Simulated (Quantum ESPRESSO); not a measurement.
**Tuning a hybrid functional on GaAs**

How does the gap of GaAs depend on the share of exact exchange in a hybrid functional?

Program: Quantum ESPRESSO 7.5. Level of theory: DFT PBE, scalar-relativistic, plane waves, PseudoDojo norm-conserving pseudopotentials, table sr-pbe-0.4.1-standard, in the first sound run; inputs show where later runs differ. Results are calculated unless marked as measured.

## 1. Starting point

It takes space group F-43m (No. 216, cubic). The conventional cell has a = 5.654 Å, b = 5.654 Å, c = 5.654 Å, α = 90.00°, β = 90.00°, γ = 90.00°. Ga has 4 As at 2.45 Å nearest. Nearest to As lie 4 Ga at 2.45 Å. Farther neighbours are not listed.

## 2. Ground state

The semilocal ground state, on a finer mesh, as the point of departure.

Input file scf.in:

```
&control
   calculation = 'scf'
   prefix = 'x'
   outdir = './tmp'
   pseudo_dir = './pseudo'
   tprnfor = .true.
   tstress = .true.
/
&system
   ibrav = 0
   nat = 2
   ntyp = 2
   ecutwfc = 84.0
   occupations = 'fixed'
   nbnd = 16
/
&electrons
   conv_thr = 1.0d-12
   mixing_beta = 0.7
   electron_maxstep = 100
/
ATOMIC_SPECIES
 Ga     69.7230  Ga.upf
 As     74.9216  As.upf
CELL_PARAMETERS angstrom
     0.000000000    2.826850000    2.826850000
     2.826850000    0.000000000    2.826850000
     2.826850000    2.826850000    0.000000000
ATOMIC_POSITIONS crystal
 Ga     0.000000000   0.000000000   0.000000000
 As     0.750000000   0.750000000   0.750000000
K_POINTS automatic
 12 12 12 0 0 0
```

The run is started by

```bash
> OMP_NUM_THREADS=1 mpirun -n 4 pw.x -nk 4 -in scf.in > scf.out
```

What it wrote:

```text
Program PWSCF v.7.5

     This program is part of the open-source Quantum ESPRESSO suite
     for quantum simulation of materials; please cite
         "P. Giannozzi et al., J. Phys.:Condens. Matter 21 395502 (2009);
         "P. Giannozzi et al., J. Phys.:Condens. Matter 29 465901 (2017);
         "P. Giannozzi et al., J. Chem. Phys. 152 154105 (2020);
     in publications or presentations arising from this work. More details at

     Message from routine setup:
     using ibrav=0 with symmetry is DISCOURAGED, use correct ibrav instead

     G-vector sticks info
     --------------------
     sticks:   dense  smooth     PW     G-vecs:    dense   smooth      PW
     Sum        1333    1333    379                31775    31775    5029

     Using Slab Decomposition

     bravais-lattice index     =            0
     lattice parameter (alat)  =       7.5547  a.u.
     unit-cell volume          =     304.8842 (a.u.)^3
     number of atoms/cell      =            2
     number of atomic types    =            2
     number of electrons       =        28.00
     number of Kohn-Sham states=           16
     kinetic-energy cutoff     =      84.0000  Ry
     charge density cutoff     =     336.0000  Ry
     scf convergence threshold =      1.0E-12
     mixing beta               =       0.7000
     number of iterations used =            8  plain     mixing
     Exchange-correlation= PBE
                           (   1   4   3   4   0   0   0)

     celldm(1)=   7.554690  celldm(2)=   0.000000  celldm(3)=   0.000000
     celldm(4)=   0.000000  celldm(5)=   0.000000  celldm(6)=   0.000000

     crystal axes: (cart. coord. in units of alat)
               a(1) = (   0.000000   0.707107   0.707107 )
               a(2) = (   0.707107   0.000000   0.707107 )
               a(3) = (   0.707107   0.707107   0.000000 )

     reciprocal axes: (cart. coord. in units 2 pi/alat)
               b(1) = ( -0.707107  0.707107  0.707107 )
               b(2) = (  0.707107 -0.707107  0.707107 )
               b(3) = (  0.707107  0.707107 -0.707107 )

     PseudoPot. # 1 for Ga read from file:
     ./pseudo/Ga.upf
     Pseudo is Norm-conserving + core correction, Zval = 13.0
     Using radial grid of 1902 points,  6 beta functions with:
                l(1) =   0
                l(2) =   0
                l(3) =   1
                l(4) =   1
                l(5) =   2
                l(6) =   2

     PseudoPot. # 2 for As read from file:
     ./pseudo/As.upf
     Pseudo is Norm-conserving + core correction, Zval = 15.0
     Using radial grid of 1358 points,  6 beta functions with:
                l(1) =   0
                l(2) =   0
                l(3) =   1
                l(4) =   1
                l(5) =   2
                l(6) =   2

     atomic species   valence    mass     pseudopotential
     Ga               13.00    69.72300     Ga( 1.00)
     As               15.00    74.92160     As( 1.00)

     24 Sym. Ops. (no inversion) found

   Cartesian axes

     site n.     atom                  positions (alat units)
         1        Ga     tau(   1) = (   0.0000000   0.0000000   0.0000000  )
         2        As     tau(   2) = (   1.0606602   1.0606602   1.0606602  )

     number of k points=    72
                       cart. coord. in units 2pi/alat
        k(    1) = (   0.0000000   0.0000000   0.0000000), wk =   0.0011574
        k(    2) = (   0.0589256   0.0589256  -0.0589256), wk =   0.0092593
        k(    3) = (   0.1178511   0.1178511  -0.1178511), wk =   0.0092593
        k(    4) = (   0.1767767   0.1767767  -0.1767767), wk =   0.0092593
        k(    5) = (   0.2357023   0.2357023  -0.2357023), wk =   0.0092593
        k(    6) = (   0.2946278   0.2946278  -0.2946278), wk =   0.0092593
        k(    7) = (  -0.3535534  -0.3535534   0.3535534), wk =   0.0046296
        k(    8) = (   0.1178511   0.0000000  -0.0000000), wk =   0.0069444
        k(    9) = (   0.1767767   0.0589256  -0.0589256), wk =   0.0277778
        k(   10) = (   0.2357023   0.1178511  -0.1178511), wk =   0.0277778
        k(   11) = (   0.2946278   0.1767767  -0.1767767), wk =   0.0277778
        k(   12) = (   0.3535534   0.2357023  -0.2357023), wk =   0.0277778
        k(   13) = (  -0.2946278  -0.4124790   0.4124790), wk =   0.0277778
        k(   14) = (  -0.2357023  -0.3535534   0.3535534), wk =   0.0277778
        k(   15) = (  -0.1767767  -0.2946278   0.2946278), wk =   0.0277778
        k(   16) = (  -0.1178511  -0.2357023   0.2357023), wk =   0.0277778
[...]
k(   65) = (  -0.2357023  -0.4714045   0.7071068), wk =   0.0277778
        k(   66) = (  -0.1767767  -0.4124790   0.6481812), wk =   0.0555556
        k(   67) = (  -0.1178511  -0.3535534   0.5892557), wk =   0.0277778
        k(   68) = (  -0.1178511  -0.4714045   0.7071068), wk =   0.0277778
        k(   69) = (  -0.0589256  -0.4124790   0.6481812), wk =   0.0555556
        k(   70) = (   0.0000000  -0.3535534   0.5892557), wk =   0.0277778
        k(   71) = (  -0.7071068   0.2357023   0.0000000), wk =   0.0138889
        k(   72) = (  -0.7071068   0.3535534   0.0000000), wk =   0.0069444

     Dense  grid:    31775 G-vectors     FFT dimensions: (  45,  45,  45)

     Initial potential from superposition of free atoms

     starting charge      27.9971, renormalised to      28.0000
     Starting wfcs are   18 randomized atomic wfcs

     per-process dynamical memory:    42.4 Mb

     Self-consistent Calculation

     iteration #  1     ecut=    84.00 Ry     beta= 0.70
     Davidson diagonalization with overlap
     ethr =  1.00E-02,  avg # of iterations =  3.5

     Threshold (ethr) on eigenvalues was too large:
     Diagonalizing with lowered threshold

     Davidson diagonalization with overlap
     ethr =  1.68E-04,  avg # of iterations =  2.8

     total energy              =    -365.11935759 Ry
     estimated scf accuracy    <       0.04774204 Ry

     iteration #  2     ecut=    84.00 Ry     beta= 0.70
     Davidson diagonalization with overlap
     ethr =  1.71E-04,  avg # of iterations =  2.3

     total energy              =    -365.12758401 Ry
     estimated scf accuracy    <       0.00775352 Ry

     iteration #  3     ecut=    84.00 Ry     beta= 0.70
     Davidson diagonalization with overlap
     ethr =  2.77E-05,  avg # of iterations =  2.8

     total energy              =    -365.12927089 Ry
     estimated scf accuracy    <       0.00038309 Ry

     iteration #  4     ecut=    84.00 Ry     beta= 0.70
     Davidson diagonalization with overlap
     ethr =  1.37E-06,  avg # of iterations =  3.8

     total energy              =    -365.12930894 Ry
[...]
-26.4175 -26.4175 -26.4175 -26.4080 -26.4080  -6.0117  -6.0117  -6.0117
    -5.9342  -5.9342  -3.9285   8.7982   8.7982   8.7982   9.3147  12.5439

          k = 0.0589 0.0589-0.0589 (  3915 PWs)   bands (ev):

   -26.4175 -26.4175 -26.4175 -26.4080 -26.4080  -6.0180  -6.0100  -6.0100
    -5.9343  -5.9343  -3.8467   7.5861   8.6851   8.6851  10.1566  12.7123

          k = 0.1179 0.1179-0.1179 (  3939 PWs)   bands (ev):

   -26.4175 -26.4173 -26.4173 -26.4079 -26.4079  -6.0342  -6.0057  -6.0057
    -5.9344  -5.9344  -3.6086   6.0890   8.4189   8.4189  10.4356  13.0903

          k = 0.1768 0.1768-0.1768 (  3951 PWs)   bands (ev):

   -26.4174 -26.4171 -26.4171 -26.4079 -26.4079  -6.0547  -6.0004  -6.0004
    -5.9339  -5.9339  -3.2372   4.6637   8.1219   8.1219  10.2538  13.4089

          k = 0.2357 0.2357-0.2357 (  3933 PWs)   bands (ev):

   -26.4173 -26.4169 -26.4169 -26.4078 -26.4078  -6.0737  -5.9959  -5.9959
    -5.9325  -5.9325  -2.7831   3.4256   7.8739   7.8739  10.0199  13.5086

          k = 0.2946 0.2946-0.2946 (  3954 PWs)   bands (ev):

   -26.4173 -26.4167 -26.4167 -26.4078 -26.4078  -6.0868  -5.9932  -5.9932
    -5.9310  -5.9310  -2.3578   2.5191   7.7140   7.7140   9.8590  13.4757

          k =-0.3536-0.3536 0.3536 (  3996 PWs)   bands (ev):

   -26.4173 -26.4167 -26.4167 -26.4077 -26.4077  -6.0914  -5.9924  -5.9924
    -5.9303  -5.9303  -2.1682   2.1674   7.6592   7.6592   9.8032  13.4482

          k = 0.1179 0.0000-0.0000 (  3923 PWs)   bands (ev):

   -26.4176 -26.4174 -26.4174 -26.4080 -26.4079  -6.0217  -6.0085  -6.0085
    -5.9354  -5.9333  -3.8195   7.5355   8.4668   8.4668  10.5439  12.1927

          k = 0.1768 0.0589-0.0589 (  3933 PWs)   bands (ev):

[...]
k = 0.2357 0.1179-0.1179 (  3952 PWs)   bands (ev):

[...]
k = 0.2946 0.1768-0.1768 (  3956 PWs)   bands (ev):

[...]
k = 0.3536 0.2357-0.2357 (  3951 PWs)   bands (ev):

[...]
k =-0.2946-0.4125 0.4125 (  3956 PWs)   bands (ev):

[...]
k =-0.2357-0.3536 0.3536 (  3955 PWs)   bands (ev):

[...]
k =-0.1768-0.2946 0.2946 (  3946 PWs)   bands (ev):

[...]
k =-0.1179-0.2357 0.2357 (  3945 PWs)   bands (ev):

[...]
k =-0.0589-0.1768 0.1768 (  3949 PWs)   bands (ev):

[...]
k =-0.0000-0.1179 0.1179 (  3927 PWs)   bands (ev):

[...]
k = 0.2357 0.0000-0.0000 (  3947 PWs)   bands (ev):

[...]
k = 0.2946 0.0589-0.0589 (  3963 PWs)   bands (ev):

[...]
k = 0.3536 0.1179-0.1179 (  3955 PWs)   bands (ev):

[...]
k = 0.4125 0.1768-0.1768 (  3960 PWs)   bands (ev):

[...]
k =-0.2357-0.4714 0.4714 (  3970 PWs)   bands (ev):

[...]
k =-0.1768-0.4125 0.4125 (  3960 PWs)   bands (ev):

[...]
k =-0.1179-0.3536 0.3536 (  3961 PWs)   bands (ev):

[...]
k =-0.0589-0.2946 0.2946 (  3966 PWs)   bands (ev):

[...]
k = 0.0000-0.2357 0.2357 (  3949 PWs)   bands (ev):

[...]
k = 0.3536 0.0000 0.0000 (  3976 PWs)   bands (ev):

[...]
k = 0.4125 0.0589-0.0589 (  3977 PWs)   bands (ev):

[...]
k = 0.4714 0.1179-0.1179 (  3970 PWs)   bands (ev):

[...]
k =-0.1768-0.5303 0.5303 (  3964 PWs)   bands (ev):

[...]
k =-0.1179-0.4714 0.4714 (  3957 PWs)   bands (ev):

[...]
k =-0.0589-0.4125 0.4125 (  3965 PWs)   bands (ev):

[...]
k = 0.0000-0.3536 0.3536 (  3955 PWs)   bands (ev):

[...]
k = 0.4714 0.0000-0.0000 (  3980 PWs)   bands (ev):

[...]
k = 0.5303 0.0589-0.0589 (  3982 PWs)   bands (ev):

[...]
k =-0.1179-0.5893 0.5893 (  3984 PWs)   bands (ev):

[...]
k =-0.0589-0.5303 0.5303 (  3963 PWs)   bands (ev):

[...]
k = 0.5893 0.0000-0.0000 (  3988 PWs)   bands (ev):

[...]
k = 0.0000-0.5893 0.5893 (  3959 PWs)   bands (ev):

[...]
k =-0.7071 0.0000 0.0000 (  3984 PWs)   bands (ev):

[...]
k = 0.2357 0.1179 0.0000 (  3960 PWs)   bands (ev):

[...]
k = 0.2946 0.1768-0.0589 (  3955 PWs)   bands (ev):

[...]
k = 0.3536 0.2357-0.1179 (  3955 PWs)   bands (ev):

[...]
k = 0.3536 0.1179 0.0000 (  3967 PWs)   bands (ev):

[...]
k = 0.4125 0.1768-0.0589 (  3964 PWs)   bands (ev):

[...]
k = 0.0000-0.2357 0.3536 (  3959 PWs)   bands (ev):

[...]
k = 0.4714 0.1179-0.0000 (  3974 PWs)   bands (ev):

[...]
k =-0.1179-0.5893 0.7071 (  3976 PWs)   bands (ev):

[...]
k =-0.0589-0.5303 0.6482 (  3975 PWs)   bands (ev):

[...]
k =-0.0000-0.4714 0.5893 (  3975 PWs)   bands (ev):

[...]
k =-0.7071 0.1179-0.0000 (  3972 PWs)   bands (ev):

[...]
k =-0.2357-0.4714 0.7071 (  3951 PWs)   bands (ev):

[...]
k =-0.1768-0.4125 0.6482 (  3969 PWs)   bands (ev):

[...]
k =-0.1179-0.3536 0.5893 (  3962 PWs)   bands (ev):

[...]
k =-0.1179-0.4714 0.7071 (  3988 PWs)   bands (ev):

[...]
k =-0.0589-0.4125 0.6482 (  3968 PWs)   bands (ev):

   -26.4174 -26.4167 -26.4158 -26.4081 -26.4074  -6.1099  -5.9799  -5.9687
    -5.9451  -5.9297  -1.4501   2.2217   5.1300   5.8623  12.3847  13.5275

          k = 0.0000-0.3536 0.5893 (  3972 PWs)   bands (ev):

   -26.4172 -26.4168 -26.4159 -26.4081 -26.4074  -6.1075  -5.9820  -5.9701
    -5.9433  -5.9309  -1.5167   2.2974   5.0197   6.0639  12.5899  13.9077

          k =-0.7071 0.2357 0.0000 (  3980 PWs)   bands (ev):

   -26.4177 -26.4164 -26.4157 -26.4082 -26.4073  -6.1139  -5.9754  -5.9671
    -5.9485  -5.9274  -1.3893   2.1249   5.4590   5.6033  12.0825  12.2585

          k =-0.7071 0.3536 0.0000 (  3972 PWs)   bands (ev):

   -26.4172 -26.4169 -26.4157 -26.4081 -26.4074  -6.1105  -5.9802  -5.9677
    -5.9445  -5.9305  -1.3747   2.1762   5.2685   5.4622  13.4243  13.5257

     highest occupied, lowest unoccupied level (ev):     8.7982    9.3147

!    total energy              =    -365.12931354 Ry
     estimated scf accuracy    <          4.8E-14 Ry

     The total energy is the sum of the following terms:
     one-electron contribution =    -192.05325708 Ry
     hartree contribution      =     114.71798820 Ry
     xc contribution           =     -89.44121088 Ry
     ewald contribution        =    -198.35283378 Ry

     convergence has been achieved in  11 iterations

     Forces acting on atoms (cartesian axes, Ry/au):

     atom    1 type  1   force =     0.00000000    0.00000000    0.00000000
     atom    2 type  2   force =    -0.00000000   -0.00000000   -0.00000000

     Total force =     0.000000     Total SCF correction =     0.000000

     Computing stress (Cartesian axis) and pressure

          total   stress  (Ry/bohr**3)                   (kbar)     P=       34.01
   0.00023122  -0.00000000  -0.00000000           34.01       -0.00       -0.00
  -0.00000000   0.00023122   0.00000000           -0.00       34.01        0.00
  -0.00000000   0.00000000   0.00023122           -0.00        0.00       34.01

     Writing all to output data dir ./tmp/x.save/ :
     XML data file, charge density, pseudopotentials, collected wavefunctions

   JOB DONE.
```

Elapsed: 26 s, on 4 MPI ranks of Arm Neoverse V1, shared host; peak memory 0.09 GiB.

Numbers from this step:

- free energy: -4967.8374 eV
- energy per atom: -2483.9187 eV
- volume per atom: 22.59 Å³
- pressure: 3.401 GPa
- gap on the ground-state mesh: 0.5165 eV

At this level the gap is 0.52 eV on the k-mesh of the self-consistent run, which can miss the band edges.

[end of part 1 of 3]

[Launcher and loader lines and one remark on files are left out of these logs.]

[Logs are printed without paths, hosts, clocks, repeated set-up lines and the standing remarks that a program may print on its own settings, such as how far it seeks lower states.]

[Hosts, paths, dates, database ids (printed as entryN), source tags and the programs' standing remarks are cut or masked in the printed files.]
